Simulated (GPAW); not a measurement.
# Rise of the in-plane dielectric function of LiNbO₃ from a bootstrap long-range kernel

I have a full response calculation for ferroelectric LiNbO₃ (R3c) with a long-range exchange-correlation kernel, and I want to know by hand whether its rise over the RPA makes sense. The field lies in the xy plane, so this is the ordinary ray, whose index enters waveguide and phase-matching design. The RPA leaves out the attraction between electron and hole; the kernel −α/q² is a cheap stand-in for it. "Zero frequency" here means electrons only, with the ions clamped. The polar lattice modes of this crystal make the true static constant far larger.

## From the Dyson equation to one fraction

In Hartree atomic units, where α is a pure number, I start from the response without the long-range Coulomb term:

χ̄ = χ₀ + χ₀(v̄ + f)χ̄

ε = 1 − v₀χ̄₀₀, with v₀ = 4π/q²

Here v̄ is the Coulomb interaction on the finite reciprocal-lattice vectors only, the part that makes local fields. My first approximation is to let f = −α/q² act on the head of the matrix alone, because that is where it diverges as q → 0. The local fields then stay as they are in the RPA, and for the head it holds exactly that

1/χ̄ = 1/χ̄_RPA + α/q²

ε − 1 = (ε_RPA − 1) / [1 − (α/4π)(ε_RPA − 1)]

The bootstrap condition f = ε⁻¹(0)/χ₀(0) fixes the strength:

α/4π = 1/[ε(0) x₀], with x₀ = ε_IP(0) − 1

where ε_IP is the independent-particle value, without local fields. I keep this one α at all frequencies, which is the second approximation.

With x = ε_RPA(0) − 1, eliminating α gives

x₀ε² − bε + x = 0, with b = x + x₀ + x x₀

At ε = 1 the left side is −x x₀, which is negative, so one root lies below 1 and the other above. An insulator at zero frequency needs the larger one.

A shortcut is to put x₀ ≈ x. The kernel's denominator should hold the independent-particle susceptibility, which has no local fields; the shortcut puts the RPA one there, which has them:

(ε − 1)² = ε x

## Numbers at zero frequency

The cell is the measured one; starting structures of one or more of the runs came from the Crystallography Open Database.

| quantity | symbol | value | unit | origin |
| --- | --- | --- | --- | --- |
| origin of the cell | cell | measured (diffraction) | – | structure |
| k-point mesh of the calculation | k | 6×6×6 | – | setting of the run |
| cutoff for local fields | E_LF | 60 | eV | setting of the run |
| Lorentzian broadening of the spectrum | η | 0.1 | eV | setting of the run |
| least direct gap on the mesh, scissors shift included | E_g^dir | 4.528 | eV | computed [1] |
| scissors shift in both calculations | Δ | 1 | eV | chosen condition |
| static RPA dielectric constant with local fields | ε_RPA(0) | 4.443 | – | computed [2] |
| photon energy below the edge | E_b | 3.166 | eV | chosen condition |
| RPA ε₁ there | ε_RPA(E_b) | 5.280 | – | computed [2] |
| static constant without local fields (independent particles) | ε_IP(0) | 4.918 | – | computed [2] |

[1] Computed: GPAW 26.7.0, DFT, LDA, plane-wave PAW (GPAW data sets), scalar-relativistic, bands on a dense mesh at fixed density.

[2] Computed: GPAW 26.7.0, DFT, LDA, plane-wave PAW (GPAW data sets), scalar-relativistic, linear-response TDDFT, optical limit.

The two susceptibilities are

x = 4.443 − 1 = 3.443

x₀ = 4.918 − 1 = 3.918

The shortcut first, since it needs only x:

ε⁽¹⁾(0) = 1 + x/2 + √(x²/4 + x) = 1 + 3.443/2 + √6.407 = 1 + 3.443/2 + 2.531 = 5.253

Now with x₀ kept:

b = 3.443 + 3.918 + 3.443 × 3.918 = 20.85

√(b² − 4x x₀) = √(20.85² − 53.96) = √380.8 = 19.51

ε(0) = (20.85 + 19.51)/(2 × 3.918) = 5.151

The rise over the RPA is

δε = 5.151 − 4.443 = 0.708

and the strength of the kernel is

α = 4π/(5.151 × 3.918) = 0.623

The shortcut comes out higher because a smaller denominator makes a stronger kernel.

## Below the edge

I take E_b = 3.166 eV, which is 1.362 eV below the least direct gap on the mesh. That is many times the broadening, so I treat ε as real.

(α/4π)(ε_RPA − 1) = 0.623 × (5.280 − 1)/(4π) = 2.666/(4π) = 0.2122

ε(E_b) = 1 + (5.280 − 1)/(1 − 0.2122) = 1 + 4.280/0.7878 = 6.433

The rise is 6.433 − 5.280 = 1.153, larger than at zero frequency. Subtracting the RPA value from the fraction shows why:

ε − ε_RPA = (α/4π)(ε_RPA − 1)² / [1 − (α/4π)(ε_RPA − 1)]

The numerator grows as the square of the RPA susceptibility, and the denominator shrinks as well. The refractive index is

n(E_b) = √6.433 = 2.536

A bound exciton would show as a zero of the denominator below the edge. That needs

ε_c = 1 + 4π/0.623 = 21.2

At E_b the RPA value is only a quarter of this. It grows towards the edge but stays finite at a three-dimensional band edge, so I expect no bound state from so small an α. This is an argument from the form of the band edge, not a proof.

## Against the full matrix solution

| quantity | model | reference value | unit | model less reference |
| --- | --- | --- | --- | --- |
| static constant, against the full matrix solution with the kernel on all reciprocal-lattice vectors | 5.151 | 5.164 (a) | – | −0.013 (−0.3 %) |
| static constant with ε₀ ≈ ε_RPA, same reference | 5.253 | 5.164 (a) | – | +0.089 (+1.7 %) |
| rise over the RPA | 0.708 | 0.721 (a) | – | −0.013 (−1.8 %) |
| ε₁ below the edge | 6.433 | 6.450 (a) | – | −0.017 (−0.3 %) |

(a) Full calculation, as in [2].

The reference uses the same band structure and the same χ₀, so the agreement tests my closed form and says nothing about how well LDA with a 1 eV scissors shift describes the crystal. Nor does it test convergence: χ₀ is summed over a limited number of empty bands on a single k-point mesh, and I show no run with more bands or a denser mesh. An error from either enters the model and the reference alike. Most of ε(0) was already in the RPA input; the rise is the fairer test, and it is 1.8 % low.

The sign of the small miss can be argued. The full solution carries the kernel on the finite vectors too, where it adds to the Coulomb term to give (4π − α)/|G|². The interaction behind the local fields is thus weaker by α/4π, about 5 %. Local fields take 4.918 − 4.443 = 0.475 off the constant, so about 0.02 would come back. The quadratic, differentiated at fixed x₀, passes a change of x on to ε about 1.2 times. This makes at most 0.03, since the local fields are themselves screened and respond less than in proportion. The miss of 0.013 has the right sign and fits under that bound. The miss at E_b has the same sign, as this cause requires.

The shortcut (the table's ε₀ ≈ ε_RPA, where ε₀ means ε_IP) errs the other way and by more. In LiNbO₃ the local fields are strong enough that ε_IP should be kept in the kernel.

## What the rise is worth

Inserting the bootstrap α into the expression for the rise gives, for large ε, a limit of x/x₀: one unit without local fields, somewhat less with them. Raising both susceptibilities by ten per cent would move δε(0) by only about 0.01. So, for the bands and the mesh used here, the kernel raises the in-plane constant by about 0.7 at zero frequency and the value at 3.166 eV by about 1.2, but the static rise comes largely from the bootstrap condition and is weak evidence on the electron-hole attraction in this particular crystal.

## Next calculation

Next I would compute the quasiparticle energies in GW and then solve the Bethe–Salpeter equation. If GW opens the gap by more than the chosen 1 eV, as I would guess for a wide-gap oxide, ε falls at both energies. The explicit electron-hole attraction then raises it again over the RPA on the same bands. Near the edge I expect that rise to exceed the one found here, because a single static α cannot produce a series of bound states; at zero frequency I cannot tell the sign of the change relative to the bootstrap rise.

Wall times in the study that this comes from, which may hold more runs than are used here (GPAW, LDA, LiNbO3, 10 atoms, cutoff 450 eV), all on 1 thread of Intel Xeon 6975P-C (Granite Rapids), shared host:

| run | k-mesh | local-field cutoff | runs | wall time |
| --- | --- | --- | --- | --- |
| SCF | 5×5×5 | – | 1 | 40 s |
| states at fixed density | 6×6×6 | – | 1 | 3.1 min |
| dielectric function | 6×6×6 | 60 eV | 2 | 31 to 32 s each |

Each time is that of one step. Some steps read the files of earlier runs, which need not all be listed here.
